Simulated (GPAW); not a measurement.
# Collinear magnetic orders of TlCrTe2 with GPAW

Wanted: the moments of TlCrTe2 and the energy of each order that was tried.

Main program and level: GPAW 26.7.0; LDA with U = 4.38 eV on Cr d; plane waves with GPAW's PAW setups, scalar-relativistic.

## (1) The starting structure

Symmetry: P-3m1, No. 164, trigonal system. The conventional cell has a = 4.110 Å, b = 4.110 Å, c = 7.949 Å, α = 90.00°, β = 90.00°, γ = 120.00°. Nearest to Cr lie 6 Te at 2.78 Å. Nearest to Tl lie 6 Te at 3.46 Å. Nearest to Te lie 3 Cr at 2.78 Å and 3 Tl at 3.46 Å. Farther neighbours and most contacts between anions are not listed.

The cell comes from a database of computed structures and need not be the stable phase.

## (2) Run 1 (ferro +)

Parallel moments need no larger cell; this start tests for a ferromagnetic state only. A Hubbard term is added for the open shell, at a value in common use.

order1.py reads:

```python
import json
import numpy as np
from ase import Atoms
from ase.parallel import paropen, parprint
from gpaw import GPAW

atoms = Atoms(['Cr', 'Tl', 'Te', 'Te'],
    cell=[[4.10983299, 0.0, 0.0],
         [-2.0549165, 3.55921978, 0.0],
         [0.0, 0.0, 7.94888338]],
    scaled_positions=[[0.0, 0.0, 0.5],
         [0.0, 0.0, 0.0],
         [0.66666667, 0.33333333, 0.68330262],
         [0.33333333, 0.66666667, 0.31669738]],
    pbc=True,
    magmoms=[3.0, 0.0, 0.0, 0.0])
atoms.calc = GPAW(mode={'name': 'pw', 'ecut': 550},
    xc='LDA',
    kpts={'size': (6, 6, 6), 'gamma': True},
    occupations={'name': 'fermi-dirac', 'width': 0.05},
    convergence={'density': 1e-05, 'energy': 1e-05},
    maxiter=200,
    setups={'Cr': ':d,4.38'},
    symmetry={'tolerance': 1e-4},
    txt='order1.txt')
e = atoms.get_potential_energy(force_consistent=True)
res = {'free_energy': e, 'energy_sigma0': atoms.get_potential_energy(), 'fermi_energy': atoms.calc.get_fermi_level()}
res['moments'] = atoms.get_magnetic_moments().tolist()
res['total'] = atoms.get_magnetic_moment()
parprint('site moments (muB):', np.round(res['moments'], 3))
parprint(f"total moment: {res['total']:.3f} muB")
parprint(f'free energy: {e:.6f} eV')
atoms.calc.write('order1.gpw')
with paropen('results.json', 'w') as f:
    json.dump(res, f)
```

Launch:

```
$ OMP_NUM_THREADS=1 mpirun -n 2 gpaw python order1.py > order1.log
```

Numbers of over 12 decimals in the logs are rounded to 6 here.

The program printed:

```text
site moments (muB): [ 3.51  -0.022 -0.189 -0.189]
total moment: 3.164 muB
free energy: -20.426973 eV

--- order1.txt ---
Input parameters:
  mode=PW(ecut=550),
  convergence={'density': 1e-05, 'energy': 1e-05},
  kpts=MonkhorstPack(size=(6, 6, 6), gamma=True),
  maxiter=200,
  occupations=Occupations(name='fermi-dirac', width=0.05),
  setups={'Cr': ':d,4.38'},
  symmetry=Symmetry(tolerance=0.0001),
  xc=XC(name='LDA')

Diagonalizing LCAO Hamiltonian
Converting LCAO to pw mode

             Te

       Cr
         Te

       Tl

Atoms  # Å, Bohr magnetons
|   | symbol |         x |        y |        z |    initial magnetic moments |
|---|--------|-----------|----------|----------|-----------------------------|
| 0 |     Cr |  0.000000 | 0.000000 | 3.974442 | ( 0.0000,  0.0000,  3.0000) |
| 1 |     Tl |  0.000000 | 0.000000 | 0.000000 | ( 0.0000,  0.0000,  0.0000) |
| 2 |     Te |  2.054917 | 1.186407 | 5.431493 | ( 0.0000,  0.0000,  0.0000) |
| 3 |     Te | -0.000000 | 2.372813 | 2.517391 | ( 0.0000,  0.0000,  0.0000) |

Unit cell  # Å
| periodic |         x |        y |        z |  lengths |     angles |
|----------|-----------|----------|----------|----------|------------|
|      yes |  4.109833 | 0.000000 | 0.000000 | 4.109833 |  90.000000 |
|      yes | -2.054917 | 3.559220 | 0.000000 | 4.109833 |  90.000000 |
|      yes |  0.000000 | 0.000000 | 7.948883 | 7.948883 | 120.000000 |

Number of symmetries: 12

BZ-sampling:
  Number of BZ points: 216
  Number of IBZ points: 34

  Monkhorst-Pack size: [6, 6, 6]
  Monkhorst-Pack shift: [0.083333, 0.083333, 0.083333]

K-points  # in reciprocal-cell coordinates
|     |                                coordinates |     weight |
|-----|--------------------------------------------|------------|
|   0 | (  0.00000000,   0.00000000,   0.00000000) | 0.00462963 |
|   1 | (  0.00000000,   0.00000000,   0.16666667) | 0.00925926 |
|   2 | (  0.00000000,   0.00000000,   0.33333333) | 0.00925926 |
|   3 | (  0.00000000,   0.00000000,   0.50000000) | 0.00462963 |
|   4 | (  0.16666667,   0.00000000,  -0.33333333) | 0.02777778 |
|   5 | (  0.16666667,   0.00000000,  -0.16666667) | 0.02777778 |
|   6 | (  0.16666667,   0.00000000,   0.00000000) | 0.02777778 |
|   7 | (  0.16666667,   0.00000000,   0.16666667) | 0.02777778 |
|   8 | (  0.16666667,   0.00000000,   0.33333333) | 0.02777778 |
|   9 | (  0.16666667,   0.00000000,   0.50000000) | 0.02777778 |
| ... |                                            |            |
|  33 | (  0.50000000,   0.50000000,   0.50000000) | 0.01388889 |

Plane wave coefficients: 3432
Cutoff: 550.0 eV

Spin-components: 2 (collinear spins)
Bands:           25
Projectors:      22
Spin-degeneracy: 1
Datatype:        complex128

Parallelization:
  kpt:    2
  domain: 1
  band:   1

Density:
  Valence electrons: 31.0
  Components: 2
  Grid points: [24 24 45]
  Charge: 0.0  # |e|

Potential:
  Grid points: [24 24 45]

species:
  Cr:
    name:    Chromium
    Z:       24.0
    valence: 6
    core:    18
    charge:  0.0  # [|e|]
    Hubbard: {U: 4.38,  # eV
              l: 2,
              scale: True}
    compensation charges:
      type: gauss
      rc: 0.35  # [Å]
      lmax: 2
    cutoffs:
      filter: 2.14  # [Å]
      core: 3.04  # [Å]
    projectors
    | kind |    occ | energy [eV] | rcut [Å] |
    |------|--------|-------------|----------|
    |   4s |  1.000 |      -4.191 |    1.164 |
    |   4p |  0.000 |      -1.079 |    1.217 |
    |   3d |  5.000 |      -3.128 |    1.111 |
    |    s |        |      23.021 |    1.164 |
    |    p |        |      26.132 |    1.217 |
    |    d |        |      24.083 |    1.111 |

    Using partial waves for Cr as LCAO basis

  Tl:
    name:    Thallium
    Z:       81.0
    valence: 13
    core:    68
    charge:  0.0  # [|e|]
    compensation charges:
      type: gauss
      rc: 0.38  # [Å]
      lmax: 2
    cutoffs:
      filter: 2.11  # [Å]
      core: 2.55  # [Å]
    projectors
    | kind |    occ | energy [eV] | rcut [Å] |
    |------|--------|-------------|----------|
    |   6s |  2.000 |      -9.777 |    1.212 |
    |   6p |  1.000 |      -2.584 |    1.270 |
    |   5d | 10.000 |     -15.654 |    1.191 |
    |    s |        |      17.435 |    1.212 |
    |    p |        |      24.627 |    1.270 |
    |    d |        |      11.557 |    1.191 |

    Using partial waves for Tl as LCAO basis

  Te:
    name:    Tellurium
    Z:       52.0
    valence: 6
    core:    46
    charge:  0.0  # [|e|]
    compensation charges:
      type: gauss
      rc: 0.36  # [Å]
      lmax: 2
    cutoffs:
      filter: 2.09  # [Å]
      core: 3.17  # [Å]
    projectors
    | kind |    occ | energy [eV] | rcut [Å] |
    |------|--------|-------------|----------|
    |   5s |  2.000 |     -15.337 |    1.180 |
    |   5p |  4.000 |      -6.113 |    1.196 |
    |    s |        |      11.875 |    1.180 |
    |    p |        |      21.098 |    1.196 |
    |    d |        |       0.000 |    1.238 |

    Using partial waves for Te as LCAO basis

Reference energy: -947549.513166  # eV

eigensolver:
  PPCG
  Converge bands: occupied
  niter=2

density mixing:
  MSR1-Mixer
  Pratt-step length: 0.05
  Maximum mixing coefficient: 0.75
  Old densities: 10
  SVD Regularization: 0.005
  Good broyden scale: 1.0
  Trust region scale: 1.0
  Backstep threshold: 4.0
  History deletion threshold: 6.0
  Fourier metric: weight=20.0, sigma=0.015

occupation numbers:
  Fermi-Dirac:
    width: 0.0500  # eV

poisson solver:
  ecut: 4400.0  # eV

xc functional:
  name: None

convergence criteria:
- Maximum integral of absolute [dens]ity change: 1e-05 electrons / valence electron
- Maximum [total energy] change in last 3 cyles: 1e-05 eV / valence electron
- Maximum integral of absolute [eigenst]ate change: 4e-08 eV^2 / valence electron
maximum number of iterations: 200

SCF iterations
|iter     |      energy | eigst |  dens |  magmom |
|---------|-------------|-------|-------|---------|
|iter:   1|       0s |  -21.108783 | +0.06 |       |  +2.9877|
|iter:   2|       9s |  -19.777543 | -1.53 | -0.75 |  +3.0101|
|iter:   3|      18s |  -19.654066 | -1.91 | -0.84 |  +3.1204|
|iter:   4|      27s |  -20.246669 | -2.20 | -1.10 |  +3.2242|
|iter:   5|      36s |  -20.402265 | -1.96 | -1.45 |  +3.2296|
|iter:   6|      45s |  -20.418730 | -3.01 | -1.85 |  +3.2176|
|iter:   7|      54s |  -20.420280 | -3.52 | -2.35 |  +3.1867|
|iter:   8|      63s |  -20.420628 | -4.35 | -2.83 |  +3.1730|
|iter:   9|      72s |  -20.420734 | -4.75 | -3.15 |  +3.1653|
|iter:  10|      81s |  -20.420747c| -5.36 | -3.63 |  +3.1635|
|iter:  11|      90s |  -20.420748c| -6.13 | -4.11 |  +3.1636|
|iter:  12|      99s |  -20.420748c| -6.62 | -4.38 |  +3.1640|
|iter:  13|     108s |  -20.420748c| -6.92 | -4.71 |  +3.1643|
|iter:  14|     117s |  -20.420749c| -7.24 | -4.91 |  +3.1641|
|iter:  15|     125s |  -20.420749c| -7.58c| -5.39c|  +3.1641|

Converged in 15 steps
Energy contributions relative to reference atoms: (reference = -947549.513166)

Energy contributions:
  Kinetic:          29.607302
  Coulomb:         -30.975890
  Zero:              0.331582
  External:          0.000000
  Xc:              -19.377521
  Entropy:          -0.012446
  Spinorbit:         0.000000
  ----------------------------
  Free energy:     -20.426973
  Extrapolated:    -20.420749

dipole moment: (-13.462803, -23.318259, -33.044014)  # |e|*Ang

Total magnetic moment: (0.000000, 0.000000, 3.164100)

Local magnetic moments
|        x |        y |         z |
|----------|----------|-----------|
| 0.000000 | 0.000000 |  3.510406 |  # Cr   0
| 0.000000 | 0.000000 | -0.021886 |  # Tl   1
| 0.000000 | 0.000000 | -0.188705 |  # Te   2
| 0.000000 | 0.000000 | -0.188705 |  # Te   3

Fermi level: 5.569
Eigenvalues  # (at kpt = [0.000, 0.000, 0.000])
| band index |      eig [eV] | occ [0-1] |      eig [eV] | occ [0-1] |
|------------|---------------|-----------|---------------|-----------|
|          0 |        -6.528 |     1.000 |        -6.590 |     1.000 |
|        ... |               |           |               |           |
|          8 |         1.581 |     1.000 |         3.566 |     1.000 |
|          9 |         1.581 |     1.000 |         4.038 |     1.000 |
|         10 |         1.620 |     1.000 |         4.184 |     1.000 |
|         11 |         2.803 |     1.000 |         4.184 |     1.000 |
|         12 |         2.805 |     1.000 |         5.432 |     0.938 |
|         13 |         4.090 |     1.000 |         5.432 |     0.938 |
|         14 |         4.171 |     1.000 |         8.896 |     0.000 |
|         15 |         5.521 |     0.720 |         8.956 |     0.000 |
|         16 |         5.521 |     0.720 |         8.956 |     0.000 |
|         17 |         7.081 |     0.000 |         9.276 |     0.000 |
|         18 |         7.082 |     0.000 |        10.520 |     0.000 |
|         19 |         9.131 |     0.000 |        10.520 |     0.000 |
|         20 |        10.611 |     0.000 |        10.550 |     0.000 |
|         21 |        10.611 |     0.000 |        10.550 |     0.000 |
|         22 |        10.844 |     0.000 |        10.805 |     0.000 |
|        ... |               |           |               |           |
|         24 |        11.721 |     0.000 |        12.418 |     0.000 |

No gap
No difference between direct/indirect transitions
```

Wall time 2.3 min (2 MPI ranks of Arm Neoverse N1, shared host); peak memory 0.55 GiB; 4.7 min of CPU time.

Spin moment in the augmentation sphere by atom:

| atom | spin moment in the augmentation sphere (μB) |
| --- | --- |
| Cr1 | 3.51 |
| Tl2 | -0.02 |
| Te3 | -0.19 |
| Te4 | -0.19 |

Read from the output:

```yaml
magnetization: 3.164 μB
final_state: ferromagnetic
```

After 15 cycles the largest moment stands at 3.51 μB.

## (3) Run 2 (antiferro q=(0,1/2,0) +-)

Reversing part of the moments tests the sign of the couplings between them.

The cell is doubled to 8 atoms to hold this order. Its mesh is chosen so that both cells sample the same points.

order2.py reads:

```python
import json
import numpy as np
from ase import Atoms
from ase.parallel import paropen, parprint
from gpaw import GPAW

atoms = Atoms(['Cr', 'Cr', 'Tl', 'Tl', 'Te', 'Te', 'Te', 'Te'],
    cell=[[4.10983299, 0.0, 0.0],
         [-4.10983299, 7.11843955, 0.0],
         [0.0, 0.0, 7.94888338]],
    scaled_positions=[[0.0, 0.0, 0.5],
         [0.0, 0.5, 0.5],
         [0.0, 0.0, 0.0],
         [0.0, 0.5, 0.0],
         [0.66666667, 0.16666666, 0.68330262],
         [0.66666667, 0.66666667, 0.68330262],
         [0.33333333, 0.33333334, 0.31669738],
         [0.33333333, 0.83333334, 0.31669738]],
    pbc=True,
    magmoms=[3.0, -3.0, 0.0, 0.0, 0.0, 0.0, 0.0, 0.0])
atoms.calc = GPAW(mode={'name': 'pw', 'ecut': 550},
    xc='LDA',
    kpts={'size': (6, 3, 6), 'gamma': True},
    occupations={'name': 'fermi-dirac', 'width': 0.05},
    convergence={'density': 1e-05, 'energy': 1e-05},
    maxiter=200,
    setups={'Cr': ':d,4.38'},
    symmetry={'tolerance': 1e-4},
    txt='order2.txt')
e = atoms.get_potential_energy(force_consistent=True)
res = {'free_energy': e, 'energy_sigma0': atoms.get_potential_energy(), 'fermi_energy': atoms.calc.get_fermi_level()}
res['moments'] = atoms.get_magnetic_moments().tolist()
res['total'] = atoms.get_magnetic_moment()
parprint('site moments (muB):', np.round(res['moments'], 3))
parprint(f"total moment: {res['total']:.3f} muB")
parprint(f'free energy: {e:.6f} eV')
atoms.calc.write('order2.gpw')
with paropen('results.json', 'w') as f:
    json.dump(res, f)
```

Launch:

```
$ OMP_NUM_THREADS=1 mpirun -n 2 gpaw python order2.py > order2.log
```

The program printed:

```text
Input parameters:
  mode=PW(ecut=550),
  convergence={'density': 1e-05, 'energy': 1e-05},
  kpts=MonkhorstPack(size=(6, 3, 6), gamma=True),
  maxiter=200,
  occupations=Occupations(name='fermi-dirac', width=0.05),
  setups={'Cr': ':d,4.38'},
  symmetry=Symmetry(tolerance=0.0001),
  xc=XC(name='LDA')

Diagonalizing LCAO Hamiltonian
Converting LCAO to pw mode

               Te

         CrTe     Te

            Cr
              Te

         Tl

            Tl

Atoms  # Å, Bohr magnetons
|   | symbol |         x |        y |        z |    initial magnetic moments |
|---|--------|-----------|----------|----------|-----------------------------|
| 0 |     Cr |  0.000000 | 0.000000 | 3.974442 | ( 0.0000,  0.0000,  3.0000) |
| 1 |     Cr | -2.054916 | 3.559220 | 3.974442 | ( 0.0000,  0.0000, -3.0000) |
| 2 |     Tl |  0.000000 | 0.000000 | 0.000000 | ( 0.0000,  0.0000,  0.0000) |
| 3 |     Tl | -2.054916 | 3.559220 | 0.000000 | ( 0.0000,  0.0000,  0.0000) |
| 4 |     Te |  2.054917 | 1.186407 | 5.431493 | ( 0.0000,  0.0000,  0.0000) |
| 5 |     Te | -0.000000 | 4.745626 | 5.431493 | ( 0.0000,  0.0000,  0.0000) |
| 6 |     Te | -0.000000 | 2.372813 | 2.517391 | ( 0.0000,  0.0000,  0.0000) |
| 7 |     Te | -2.054917 | 5.932033 | 2.517391 | ( 0.0000,  0.0000,  0.0000) |

Number of symmetries: 2

BZ-sampling:
  Number of BZ points: 108
  Number of IBZ points: 56

  Monkhorst-Pack size: [6, 3, 6]
  Monkhorst-Pack shift: [0.083333, 0.0, 0.083333]

Plane wave coefficients: 6864
Cutoff: 550.0 eV

Spin-components: 2 (collinear spins)
Bands:           42
Projectors:      44
Spin-degeneracy: 1
Datatype:        complex128

Parallelization:
  kpt:    2
  domain: 1
  band:   1

Density:
  Valence electrons: 62.0
  Components: 2
  Grid points: [24 45 45]
  Charge: 0.0  # |e|

Potential:
  Grid points: [24 45 45]

[... setups left out ...]
Reference energy: -1895099.026332  # eV

convergence criteria:
- Maximum integral of absolute [dens]ity change: 1e-05 electrons / valence electron
- Maximum [total energy] change in last 3 cyles: 1e-05 eV / valence electron
- Maximum integral of absolute [eigenst]ate change: 4e-08 eV^2 / valence electron
maximum number of iterations: 200

SCF iterations
|iter     |      energy | eigst |  dens |  magmom |
|---------|-------------|-------|-------|---------|
|iter:   1|       0s |  -42.180093 | +0.23 |       |  +0.0000|
|iter:   2|      55s |  -39.445932 | -1.19 | -0.76 |  +0.0000|
|iter:   3|     108s |  -39.327200 | -1.08 | -0.87 |  -0.0000|
|iter:   4|     162s |  -40.445569 | -1.33 | -1.14 |  -0.0000|
|iter:   5|     215s |  -40.665111 | -1.72 | -1.53 |  +0.0001|
|iter:   6|     269s |  -40.735225 | -2.29 | -1.91 |  -0.0003|
|iter:   7|     322s |  -40.740251 | -2.97 | -2.40 |  +0.0014|
|iter:   8|     375s |  -40.740746 | -3.70 | -2.81 |  -0.0020|
|iter:   9|     430s |  -40.740666c| -3.97 | -2.85 |  +0.0000|
|iter:  10|     485s |  -40.740809c| -4.30 | -3.27 |  -0.0000|
|iter:  11|     539s |  -40.740847c| -4.83 | -3.62 |  -0.0001|
|iter:  12|     592s |  -40.740863c| -5.26 | -3.93 |  -0.0000|
|iter:  13|     646s |  -40.740881c| -5.54 | -4.23 |  -0.0000|
[...]
|iter:  22|    1136s |  -40.741081c| -5.14 | -4.24 |  +0.0000|
|iter:  23|    1191s |  -40.741054c| -5.91 | -4.30 |  +0.0000|
|iter:  24|    1246s |  -40.741170c| -5.52 | -4.32 |  +0.0001|
|iter:  25|    1301s |  -40.741269c| -5.26 | -4.39 |  +0.0001|
```

It took 23 min on 2 MPI ranks; peak memory 1.2 GiB.

The run was cut off at its time limit.

It was cut off while still iterating. More time helps where the residual falls; where it has stalled, the mixing must change.

## (4) Start 3: no spin polarisation

A run without seeds gives the energy of the state without moments.

nospin.py reads:

```python
import json
import numpy as np
from ase import Atoms
from ase.parallel import paropen, parprint
from gpaw import GPAW

atoms = Atoms(['Cr', 'Tl', 'Te', 'Te'],
    cell=[[4.10983299, 0.0, 0.0],
         [-2.0549165, 3.55921978, 0.0],
         [0.0, 0.0, 7.94888338]],
    scaled_positions=[[0.0, 0.0, 0.5],
         [0.0, 0.0, 0.0],
         [0.66666667, 0.33333333, 0.68330262],
         [0.33333333, 0.66666667, 0.31669738]],
    pbc=True)
atoms.calc = GPAW(mode={'name': 'pw', 'ecut': 550},
    xc='LDA',
    kpts={'size': (6, 6, 6), 'gamma': True},
    occupations={'name': 'fermi-dirac', 'width': 0.05},
    convergence={'density': 1e-05, 'energy': 1e-05},
    maxiter=200,
    setups={'Cr': ':d,4.38'},
    symmetry={'tolerance': 1e-4},
    txt='nospin.txt')
e = atoms.get_potential_energy(force_consistent=True)
res = {'free_energy': e, 'energy_sigma0': atoms.get_potential_energy(), 'fermi_energy': atoms.calc.get_fermi_level()}
parprint(f'free energy: {e:.6f} eV')
atoms.calc.write('nospin.gpw')
with paropen('results.json', 'w') as f:
    json.dump(res, f)
```

Launch:

```
$ OMP_NUM_THREADS=1 mpirun -n 2 gpaw python nospin.py > nospin.log
```

The program printed:

```text
free energy: -17.188795 eV

--- nospin.txt ---
Input parameters:
  mode=PW(ecut=550),
  convergence={'density': 1e-05, 'energy': 1e-05},
  kpts=MonkhorstPack(size=(6, 6, 6), gamma=True),
  maxiter=200,
  occupations=Occupations(name='fermi-dirac', width=0.05),
  setups={'Cr': ':d,4.38'},
  symmetry=Symmetry(tolerance=0.0001),
  xc=XC(name='LDA')

Diagonalizing LCAO Hamiltonian
Converting LCAO to pw mode

[...]
|          0 |        -6.595 |     2.000 |
|        ... |               |           |
|          6 |        -5.309 |     2.000 |
|          7 |        -1.517 |     2.000 |
|          8 |         3.456 |     2.000 |
|          9 |         3.500 |     2.000 |
[...]
|         19 |         9.144 |     0.000 |
|         20 |        10.547 |     0.000 |
|         21 |        10.547 |     0.000 |
|         22 |        10.861 |     0.000 |

No gap
No difference between direct/indirect transitions

[key lines of the parts left out:]
Free energy:     -17.188795
Converged in 28 steps
dipole moment: (-13.497682, -23.378671, -33.040173)  # |e|*Ang
Fermi level: 5.135
```

Run time: 2 min. Hardware: 2 MPI ranks; peak memory 0.46 GiB.

Read from the output:

```
final state : non-magnetic (no spin polarisation)
```

It lies 3238 meV a seeded atom over the first start.

## (5) The states side by side

These are free energies at a smearing of 0.05 eV, so its entropy term is in the differences. They are divided by the number of seeded atoms, so that cells of unlike size compare. Wavevectors q in the names are fractions of the reciprocal vectors of the first run's cell.

Orders:

| start | final state | typed order kept | energy over the lowest (meV a seeded atom) | largest site moment (μB) | net moment (μB a primitive cell) | mesh matched | CPU time (s) |
| --- | --- | --- | --- | --- | --- | --- | --- |
| ferro + | ferromagnetic | yes | 0 | 3.51 | 3.164 | yes | 279.7 |
| no spin polarisation | non-magnetic | - | 3238 | 0 | 0 | yes | 245.7 |

## (6) Outcome

```json
{"lower run": "with moments", "largest site moment": "3.51 μB", "next state": "non-magnetic, 3238 meV a seeded atom higher", "run without spin seeds, over the lowest": "3238 meV a seeded atom"}
```

What this shows: No opposed order could be compared. The parallel start holds moments up to 3.51 μB. 1 start gave no converged result and is missing from the ranking; where cut off, the energy had nearly settled, +50.1 meV a seeded atom from the lowest. Under a U a spinless open shell is left with part-filled orbitals, which the U penalises, so its energy is no clean measure of what the moments gain. No antiferromagnetic order was obtained, so the session says nothing on how the moments order. The net moment is no whole number, as in a metal, where a U can create or inflate moments that the crystal lacks.

[Logs and program files are shortened in this print: banners, set-up blocks, solver, clock and traceback lines can be left out without a mark of their own.]

[Logs are printed without paths, hosts, clocks, repeated set-up lines and the standing remarks that a program may print on its own settings, such as how far it seeks lower states.]

[Hosts, paths, dates, database ids (printed as entryN), source tags and the programs' standing remarks are cut or masked in the printed files.]

[Where a cell is said to come from a database of computed structures, the database is the Materials Project.]
